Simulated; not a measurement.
**CdS (P6_3mc):S_i (6-fold void), thermodynamic levels from a 72-atom cell**

Aim: at which Fermi levels does S_i (6-fold void) in CdS (P6_3mc) change its charge? The model is a cell of 72 host atoms with 1 S put in.

Main program and level: unnamed code; place-levels on r2SCAN runs: charge-transition levels and formation energies with image-charge correction and potential alignment at the atomic sites; PAW set soft_1.

## 1. Set-up

The cell holds 73 atoms: 36 Cd and 37 S. Its edges and angles: a = 12.492 Å, b = 12.492 Å, c = 13.535 Å, α = 90.0°, β = 90.0°, γ = 120.0°. It derives from CdS (space group P6_3mc). Nearest the centre at fractional (0.667, 0.667, 0.094): S73 at 0.00 Å, Cd66 at 2.72 Å, S68 at 2.72 Å, S60 at 2.72 Å, Cd58 at 2.72 Å, S36 at 2.72 Å, Cd34 at 2.72 Å, Cd65 at 3.20 Å.

The host's dielectric constants go in as inputs: (6.29, 6.29, 6.38) for the electrons alone, (9.82, 9.82, 10.49) with the ions, computed on the host (DFPT, PBEsol, on the r2SCAN cell), and a cell off the functional's own equilibrium shifts the ionic part.

The cell's shortest repeat is 12.5 Å.

## 2. The runs of each charge state

A transition level is the Fermi level at which two charge states cost the same, so each charge needs its own total energy, at its own relaxed structure.

Each atom starts 0.05 Å or so off its site in a random direction: a symmetric start keeps its symmetry, and would miss off-centre moves and Jahn–Teller distortions. Forces are taken at one point at (¼, ¼, ¼). The cell holds 2 electrons more than the neutral one, with a uniform background that keeps it neutral on the whole.

The sampling was tested on the host first: at the k-points planned (1x1x1 shifted 0.25 0.25 0.25) its energy lies -0.011 eV an atom from the dense-mesh value, under the bound of 0.02 eV set for this test; that bounds the host's error, not the defect's.

One state's input; the others differ in charge, spin, start and seed, and in occupations where the table says so.

qm2.relax/input.yaml reads:

```yaml
crystal:
  lattice:
    - [12.49167632, -9.0e-08, 0.0]
    - [-6.24583809, 10.81810907, 0.0]
    - [0.0, 0.0, 13.53501317]
  atoms:
    - { symbol: Cd, position: [0.22222222, 0.11111111, 0.25005262] }
    - { symbol: Cd, position: [0.11111111, 0.22222222, 5.262e-05] }
[... 15 atom lines left out ...]
    - { symbol: Cd, position: [0.11111111, 0.88888889, 5.262e-05] }
[... 1 atom line left out ...]
    - { symbol: S, position: [0.11111111, 0.88888889, 0.18844738] }
[... 5 atom lines left out ...]
    - { symbol: Cd, position: [0.44444444, 0.22222222, 5.262e-05] }
[... 1 atom line left out ...]
    - { symbol: S, position: [0.44444444, 0.22222222, 0.18844738] }
[... 4 atom lines left out ...]
    - { symbol: Cd, position: [0.55555556, 0.44444444, 0.25005262] }
    - { symbol: Cd, position: [0.44444444, 0.55555556, 5.262e-05] }
[... 1 atom line left out ...]
    - { symbol: S, position: [0.44444444, 0.55555556, 0.18844738] }
[... 2 atom lines left out ...]
    - { symbol: S, position: [0.55555556, 0.44444444, 0.93844738] }
[... 1 atom line left out ...]
    - { symbol: Cd, position: [0.55555556, 0.77777778, 0.25005262] }
    - { symbol: Cd, position: [0.44444444, 0.88888889, 5.262e-05] }
[... 1 atom line left out ...]
    - { symbol: S, position: [0.44444444, 0.88888889, 0.18844738] }
[... 2 atom lines left out ...]
    - { symbol: S, position: [0.55555556, 0.77777778, 0.93844738] }
[... 10 atom lines left out ...]
    - { symbol: Cd, position: [0.77777778, 0.55555556, 5.262e-05] }
[... 1 atom line left out ...]
    - { symbol: S, position: [0.77777778, 0.55555556, 0.18844738] }
[... 4 atom lines left out ...]
    - { symbol: Cd, position: [0.88888889, 0.77777778, 0.25005262] }
    - { symbol: Cd, position: [0.77777778, 0.88888889, 5.262e-05] }
[... 1 atom line left out ...]
    - { symbol: S, position: [0.77777778, 0.88888889, 0.18844738] }
    - { symbol: Cd, position: [0.88888889, 0.77777778, 0.75005262] }
[... 1 atom line left out ...]
    - { symbol: S, position: [0.88888889, 0.77777778, 0.93844738] }
[... 1 atom line left out ...]
    - { symbol: S, position: [0.666667, 0.666667, 0.09425] }
  host:
    repeats: [3, 3, 2]
    atoms:
      - { symbol: Cd, position: [0.66666667, 0.33333333, 0.50010523] }
      - { symbol: Cd, position: [0.33333333, 0.66666667, 0.00010523] }
      - { symbol: S, position: [0.66666667, 0.33333333, 0.87689477] }
      - { symbol: S, position: [0.33333333, 0.66666667, 0.37689477] }
total_charge: -2
basis:
  ecutwfc: 500
  xc_grid: 2
hamiltonian:
  xc: r2scan
  pseudopotentials: { kind: paw, paw: { folder: soft_1 } }
kpoints:
  mp_grid: { grid: [1, 1, 1], shift: [0.25, 0.25, 0.25] }
scf:
  occupations: { method: fixed }
  max_iter: 100
output:
  forces: true
  charged_corrections:
    epsilon: [6.29, 6.29, 6.38]
    static_epsilon: [9.82, 9.82, 10.49]
    defect_position: [0.666667, 0.666667, 0.09425]
relax:
  f_tol: 0.02
  max_steps: 80
  random_displacement: { amplitude: 0.05, seed: 8270 }
checkpoint:
  write: "../qm2.relax.run"
  compress: false
  write_wavefunctions: true
  write_every: 100000
```

Launch:

```
> dft run input.yaml --threads 5 --pin off --max-ram 37683MiB --backend cuda --events-out ev --progress --plain --runs-dir out
```

Defect states can disperse in a cell of this size, so the energy is taken again at a 2×2×2 shifted mesh, on the relaxed structure.

The run of this state that the levels use, under r2SCAN:

qm2.point/input.yaml reads:

```yaml
crystal:
  checkpoint: "../qm2.relax.run"
  host: checkpoint
total_charge: -2
basis:
  ecutwfc: 500
  xc_grid: 2
hamiltonian:
  xc: r2scan
  pseudopotentials: { kind: paw, paw: { folder: soft_1 } }
kpoints:
  mp_grid: { grid: [2, 2, 2], shift: [0.5, 0.5, 0.5] }
scf:
  occupations: { method: fermi_dirac, width: 0.01 }
  max_iter: 100
output:
  forces: true
  eigenvalues: true
  charged_corrections:
    epsilon: [6.29, 6.29, 6.38]
    static_epsilon: [9.82, 9.82, 10.49]
    defect_position: [0.666667, 0.666667, 0.09425]
  eigenstates: { localisation: true }
  populations: true
  band_densities: [{ bands: [v1, v1] }, { bands: [c1, c1] }]
  write_density: true
  write_potential: true
  volumetric_format: npy
checkpoint:
  read: "../qm2.relax.run"
  write: "../qm2.point.run"
  compress: false
  write_wavefunctions: false
  write_every: 100000
```

Relaxations under r2SCAN at one point at (¼, ¼, ¼); times on 1 × NVIDIA H100 80GB HBM3 with 5 threads of AMD EPYC 7R13 (Zen 3), shared host:

```csv
charge,moment (μB),occupations,outcome,steps,largest displacement against the far atoms (Å),time
−2,0,fixed,converged,8,0.40,18 s
−1,1,fixed,converged,15,1.14,53 s
0,0,fixed,converged,13,1.58,25 s
+1,1,fixed,converged,17,1.67,59 s
```

Single points under r2SCAN at a 2×2×2 shifted mesh; times on 1 × NVIDIA H100 80GB HBM3 with 5 threads of AMD EPYC 7R13 (Zen 3), shared host:

| charge | moment (μB) | occupations | outcome | time |
| --- | --- | --- | --- | --- |
| −2 | 0 | fermi-dirac | converged | 18 s |
| −1 | 1 | fermi-dirac | converged | 43 s |
| 0 | 0 | fermi-dirac | converged | 18 s |
| +1 | 1 | fermi-dirac | converged | 44 s |

Distances (Å) from S73 to the nearest atoms after relaxation with r2SCAN:

```csv
charge,moment (μB),1.,2.,3.,4.,5.,6.
−2,0,Cd 2.56,Cd 2.57,Cd 2.57,Cd 2.89,Cd 2.90,Cd 2.97
−1,1,Cd 2.45,S 2.75,Cd 2.75,Cd 2.75,Cd 3.10,Cd 3.10
0,0,S 2.09,Cd 2.49,Cd 2.56,Cd 3.14,S 3.31,S 3.58
+1,1,S 2.01,Cd 2.59,Cd 2.76,Cd 3.13,S 3.28,S 3.47
```

## 3. Levels against the band edges, r2SCAN

A charged cell interacts with its images and the background, and its potential has another zero than the host's. place-levels removes the first by a point-charge model, screened by the static dielectric constant since the ions have relaxed around the charge, and the second by comparing potentials at atoms far from the defect.

The host is a run of the defect-free crystal in the same cutoffs, grids and k-points, so that basis and sampling errors cancel in part in the differences. The host is run in a cell of 4 atoms on a matching mesh. Its band edges are searched through the zone by a band path, so the gap is smaller than, or equal to, that on the mesh. Chemical potentials are energies per atom of S (S12 rings, Pnnm, not the stable S8 form), run with the same functional and cutoff.

levels.point.yaml reads:

```yaml
host:
  run: host.point.run
states: [qm2.point.run, qm1_M1.point.run, q0.point.run, qp1_M1.point.run]
geometry_from:
  qm2.point.run: qm2.relax.run
  qm1_M1.point.run: qm1_M1.relax.run
  q0.point.run: q0.relax.run
  qp1_M1.point.run: qp1_M1.relax.run
  host.point.run: host.relax.run
chemical_potentials:
  S:
    energy: -905.804739
    dataset: "<sha256 of the dataset>"
epsilon: [6.29, 6.29, 6.38]
static_epsilon: [9.82, 9.82, 10.49]
vertical:
  - { from: qm2.point.run, to: qm2.point_neutral.run }
  - { from: qm1_M1.point.run, to: qm1_M1.point_neutral.run }
  - { from: qp1_M1.point.run, to: qp1_M1.point_neutral.run }
```

Launch:

```
> dft place-levels levels.point.yaml -- --threads 5 --pin off --max-ram 37683MiB
```

Numbers of over 12 decimals in the logs are rounded to 6 here.

What it wrote:

```text
[... repeated set-up lines and file paths are left out, and long positions are rounded to six places ...]
(+1/0) 0.286 eV above the valence edge, 1.342 eV under the conduction edge
(0/-1) 2.440 eV above the valence edge, in the conduction band; not on the lower envelope
(-1/-2) 1.762 eV above the valence edge, in the conduction band; not on the lower envelope
(0/-2) 2.101 eV above the valence edge, in the conduction band: charges between them are lowest nowhere
formation energy of charge +1: +1.258 eV with the Fermi level at the valence edge
formation energy of charge 0: +1.544 eV with the Fermi level at the valence edge
formation energy of charge -1: +3.984 eV with the Fermi level at the valence edge
formation energy of charge -2: +5.745 eV with the Fermi level at the valence edge
vertical -2 to 0: no energy, since no alignment is typed
  the change from vertical[0].from (qm2.point.run) to vertical[0].to (qm2.point_neutral.run): by its potential at epsilon [6.29, 6.29, 6.38] it stands at 0.715 0.617 0.113, with an rms radius of about 3.3 Å (2.0 2.0 1.7 Å across the planes of the cell's [...]
vertical -1 to 0: no energy, since no alignment is typed
  the change from vertical[1].from (qm1_M1.point.run) to vertical[1].to (qm1_M1.point_neutral.run): by its potential at epsilon [6.29, 6.29, 6.38] it stands at 0.772 0.562 0.212, with an rms radius of about 2.5 Å (0.7 0.7 2.3 Å across the planes of the cell's [...]
vertical +1 to 0: no energy, since no alignment is typed
  the change from vertical[2].from (qp1_M1.point.run) to vertical[2].to (qp1_M1.point_neutral.run): by its potential at epsilon [6.29, 6.29, 6.38] it stands at 0.808 0.572 0.165, with an rms radius of about 0.0 Å (0.0 0.0 0.0 Å across the planes of the cell's [...]
  edges by r2scan, gap 1.628 eV; the host is sampled to repeats of 24.98 Å
  the defect's cells are sampled to repeats of 24.98 Å, like sampling
  charge +1: -331235.1851 eV with its correction of +0.299 eV, at epsilon [9.82, 9.82, 10.49], aligned at sites: +0.0870 eV, mean over 36 atomic sites at or beyond 6.25 Å from the defect at [0.6667, 0.6667, 0.0943], with -0.000195 for the charge's moments and [...]
  charge 0: +0.000 eV for its dipole among its images, +0.002 omitted
  charge -1: -331219.8389 eV with its correction of +0.054 eV, at epsilon [9.82, 9.82, 10.49], aligned at sites: +0.1127 eV, mean over 36 atomic sites at or beyond 6.25 Å from the defect at [0.6667, 0.6667, 0.0943], with +0.000679 for the charge's moments and [...]
  charge -2: -331211.7674 eV with its correction of +0.438 eV, at epsilon [9.82, 9.82, 10.49], aligned at sites: +0.1148 eV, mean over 36 atomic sites at or beyond 6.25 Å from the defect at [0.6667, 0.6667, 0.0943], with +0.000000 for the charge's moments and [...]
  of states[3] (qp1_M1.point.run): stability_check_not_made
  of states[2] (q0.point.run): its displacements don't fall off away from the defect: farther atoms stand 0.035 Å off the host's places. [...]
  of states[1] (qm1_M1.point.run): its displacements don't fall off away from the defect: farther atoms stand 0.066 Å off the host's places. [...]
  of states[0] (qm2.point.run): it parts from the run at its places by a charge that spreads by about 2 Å along one vector (1.9 Å or more is wide), by its potential at epsilon [6.29, 6.29, 6.38], taken for that of held ions (one typed too small widens it), [...]
  of vertical[0].from (qm2.point.run): its displacements don't fall off away from the defect: farther atoms stand 0.097 Å off the host's places. [...]
  vertical[0].to (qm2.point_neutral.run): levels filled in part (TS 0.017 eV): its energy is of no whole electron's
  of vertical[0].to (qm2.point_neutral.run): its displacements don't fall off away from the defect: farther atoms stand 0.097 Å off the host's places. [...]
  of vertical[1].from (qm1_M1.point.run): its displacements don't fall off away from the defect: farther atoms stand 0.066 Å off the host's places. [...]
  of vertical[1].to (qm1_M1.point_neutral.run): its displacements don't fall off away from the defect: farther atoms stand 0.066 Å off the host's places. [...]
  of vertical[2].from (qp1_M1.point.run): stability_check_not_made
```

Elapsed: 0.51 s, on 5 threads of AMD EPYC 7R13 (Zen 3), shared host.

Levels between the charges placed, in eV above the valence top:

|  | gap (eV) | (+1/0) | (0/−1) | (−1/−2) |
| --- | --- | --- | --- | --- |
| r2SCAN | 1.63 | 0.29 | 2.44 | 1.76 |

Corrections by state:

```csv
charge,moment (μB),image terms and alignment (eV),band filling (eV),ε used,"over the lowest of its charge, as the program ranks them, band filling apart (eV)"
+1,1.0,0.299,-,"principal values (9.82, 9.82, 10.49)",0.000
0,0.0,0.000,-,-,0.000
−1,1.0,0.054,-,"principal values (9.82, 9.82, 10.49)",0.000
−2,0.0,0.438,-,"principal values (9.82, 9.82, 10.49)",0.000
```

The charged structures listed were also run neutral, and place-levels reads from each pair, by the potential or the spins, how wide the charge is by which they differ; that can be the carrier of either run.

| charge | rms radius (Å) | spread where it is widest against the cell (Å) | wide from (Å) | reading |
| --- | --- | --- | --- | --- |
| +1 | 0.0 | 0.00 | 1.87 | narrow |
| −1 | 2.5 | 2.28 | 2.34 | narrow |
| −2 | 3.3 | 1.98 | 1.87 | wide |

The neutral runs of these pairs need not share the spin of the lowest neutral state, and very wide values only mean spread over the cell.

From the program's caveats on the states, each cut to its opening words:

- charge +1 (1 μB), −1 (1 μB): flagged: stability check not made
- charge 0: its displacements don't fall off away from the defect: farther atoms stand 0.035 Å off the host's places
- charge −1 (1 μB): its displacements don't fall off away from the defect: farther atoms stand 0.066 Å off the host's places
- charge −2: it parts from the run at its places by a charge that spreads by about 2 Å along one vector (1.9 Å or more is wide), by its potential at epsilon [6.29, 6.29, [...]
- charge −2: its displacements don't fall off away from the defect: farther atoms stand 0.097 Å off the host's places

The host's formation energy from the elements is -0.809 eV per atom; it sets how far the chemical potentials can move.

Limit set by the element alone; other compounds of these elements are not counted. Chemical potentials from the elements' reference states: Cd 0.00 eV, S -1.62 eV. Formation energies (Cd-rich), with the Fermi level at the valence top and at the conduction bottom (gap 1.63 eV):

```
charge  at valence top (eV)  at conduction bottom (eV)  correction included (eV)
    +1                 2.87                       4.50                      0.30
     0                 3.16                       3.16                      0.00
    −1                 5.60                       3.97                      0.05
    −2                 7.36                       4.11                      0.44
```

```json
{"Fermi level (eV)": "0.00", "lowest formation energy (eV)": "2.87"}
{"Fermi level (eV)": "0.15", "lowest formation energy (eV)": "3.02"}
{"Fermi level (eV)": "0.30", "lowest formation energy (eV)": "3.16"}
{"Fermi level (eV)": "0.44", "lowest formation energy (eV)": "3.16"}
{"Fermi level (eV)": "0.59", "lowest formation energy (eV)": "3.16"}
{"Fermi level (eV)": "0.74", "lowest formation energy (eV)": "3.16"}
{"Fermi level (eV)": "0.89", "lowest formation energy (eV)": "3.16"}
{"Fermi level (eV)": "1.04", "lowest formation energy (eV)": "3.16"}
{"Fermi level (eV)": "1.18", "lowest formation energy (eV)": "3.16"}
{"Fermi level (eV)": "1.33", "lowest formation energy (eV)": "3.16"}
{"Fermi level (eV)": "1.48", "lowest formation energy (eV)": "3.16"}
{"Fermi level (eV)": "1.63", "lowest formation energy (eV)": "3.16"}
```

Limit set by the element alone; other compounds of these elements are not counted. Chemical potentials from the elements' reference states: S 0.00 eV, Cd -1.62 eV. Formation energy by charge state (S-rich; gap 1.63 eV):

| charge | at valence top (eV) | at conduction bottom (eV) | correction included (eV) |
| --- | --- | --- | --- |
| +1 | 1.26 | 2.89 | 0.30 |
| 0 | 1.54 | 1.54 | 0.00 |
| −1 | 3.98 | 2.36 | 0.05 |
| −2 | 5.75 | 2.49 | 0.44 |

```csv
Fermi level (eV),lowest formation energy (eV)
0.00,1.26
0.15,1.41
0.30,1.54
0.44,1.54
0.59,1.54
0.74,1.54
0.89,1.54
1.04,1.54
1.18,1.54
1.33,1.54
1.48,1.54
1.63,1.54
```

## 4. Effect of the sampling

The relaxations' own energies give the levels at their sampling, for comparison.

levels.relax_mesh.yaml reads:

```yaml
host:
  run: host.relax.run
states: [qm2.relax.run, qm1_M1.relax.run, q0.relax.run, qp1_M1.relax.run]
chemical_potentials:
  S:
    energy: -905.804739
    dataset: "<sha256 of the dataset>"
```

Launch:

```
> dft place-levels levels.relax_mesh.yaml -- --threads 5 --pin off --max-ram 37683MiB
```

What it wrote:

```text
(+1/0) 0.356 eV above the valence edge, 1.276 eV under the conduction edge
(0/-1) 2.407 eV above the valence edge, in the conduction band; not on the lower envelope
(-1/-2) 1.783 eV above the valence edge, in the conduction band; not on the lower envelope
[...]
formation energy of charge +1: +1.279 eV with the Fermi level at the valence edge
formation energy of charge 0: +1.635 eV with the Fermi level at the valence edge
formation energy of charge -1: +4.041 eV with the Fermi level at the valence edge
formation energy of charge -2: +5.825 eV with the Fermi level at the valence edge
  edges by r2scan, gap 1.632 eV; the host is sampled to repeats of 18.42 Å
[... the lines on each state left out ...]
```

Wall time 0.17 s (5 threads).

Levels between neighbouring charges, in eV above the valence top:

```
                        gap (eV)  (+1/0)  (0/−1)  (−1/−2)
one point at (¼, ¼, ¼)      1.63    0.36    2.41     1.78
  a 2×2×2 shifted mesh      1.63    0.29    2.44     1.76
```

Going from one point at (¼, ¼, ¼) to a 2×2×2 shifted mesh moves the levels that carry no band-filling term by up to 0.07 eV and formation energies against the elements by up to 0.09 eV.

## 5. Results

```json
{
 "gap of the host": "1.63 eV (r2SCAN)",
 "level (plus 1/0)": "0.29 eV above the valence top",
 "level (0/minus 1)": "2.44 eV above the valence top, past the conduction bottom, not a change between lowest states",
 "level (minus 1/minus 2)": "1.76 eV above the valence top, past the conduction bottom, not a change between lowest states",
 "lowest of the charges placed, just above the valence top (0.02 eV)": "+1",
 "lowest of the charges placed, just below the conduction bottom (0.02 eV)": "0",
 "lowest formation energy at mid-gap of the charges run, Cd-rich": "3.16 eV",
 "lowest formation energy at mid-gap of the charges run, S-rich": "1.54 eV"
}
```

What this shows: Of the charges placed (−2, −1, 0 and +1), the lowest changes at 0.29 eV (+1/0) above the valence top, in a gap of 1.63 eV. (+1/0) lies nearer to a band edge than the share of the finite-size correction in it (0.30 eV), and that correction holds for a localised charge alone. Charges above +1 were not placed, so these runs say nothing of levels that involve them. States placed: +1 at 1 μB; 0 at 0 μB; −1 at 1 μB; −2 at 0 μB. Other spin states or structures, where not listed, weren't placed. At charge −1, 0 and +1 the atom put in ends up to 1.7 Å from its starting place, so the name tells the start alone and the levels can join different sites. Going from one point at (¼, ¼, ¼) to a 2×2×2 shifted mesh moves the levels that carry no band-filling term by up to 0.07 eV and formation energies against the elements by up to 0.09 eV. What this leaves open: r2SCAN makes the gap too small and tends to spread out bound carriers; spin–orbit coupling, which can matter with heavy atoms, is left out.

[Logs are printed without paths, hosts, clocks, repeated set-up lines and the standing remarks that a program may print on its own settings, such as how far it seeks lower states.]

[Hosts, paths, dates, database ids (printed as entryN), source tags and the programs' standing remarks are cut or masked in the printed files.]

[Where a table of states has a column of steps, it counts the stored structures, which are thinned; the runs took as many ionic steps or more.]

[A defect's name tells the site on which it was built; relaxed atoms can leave that site.]

[For some hosts the program warned that the k-mesh of the response run may be too coarse for force constants and the static dielectric constant; such warnings are not shown here.]
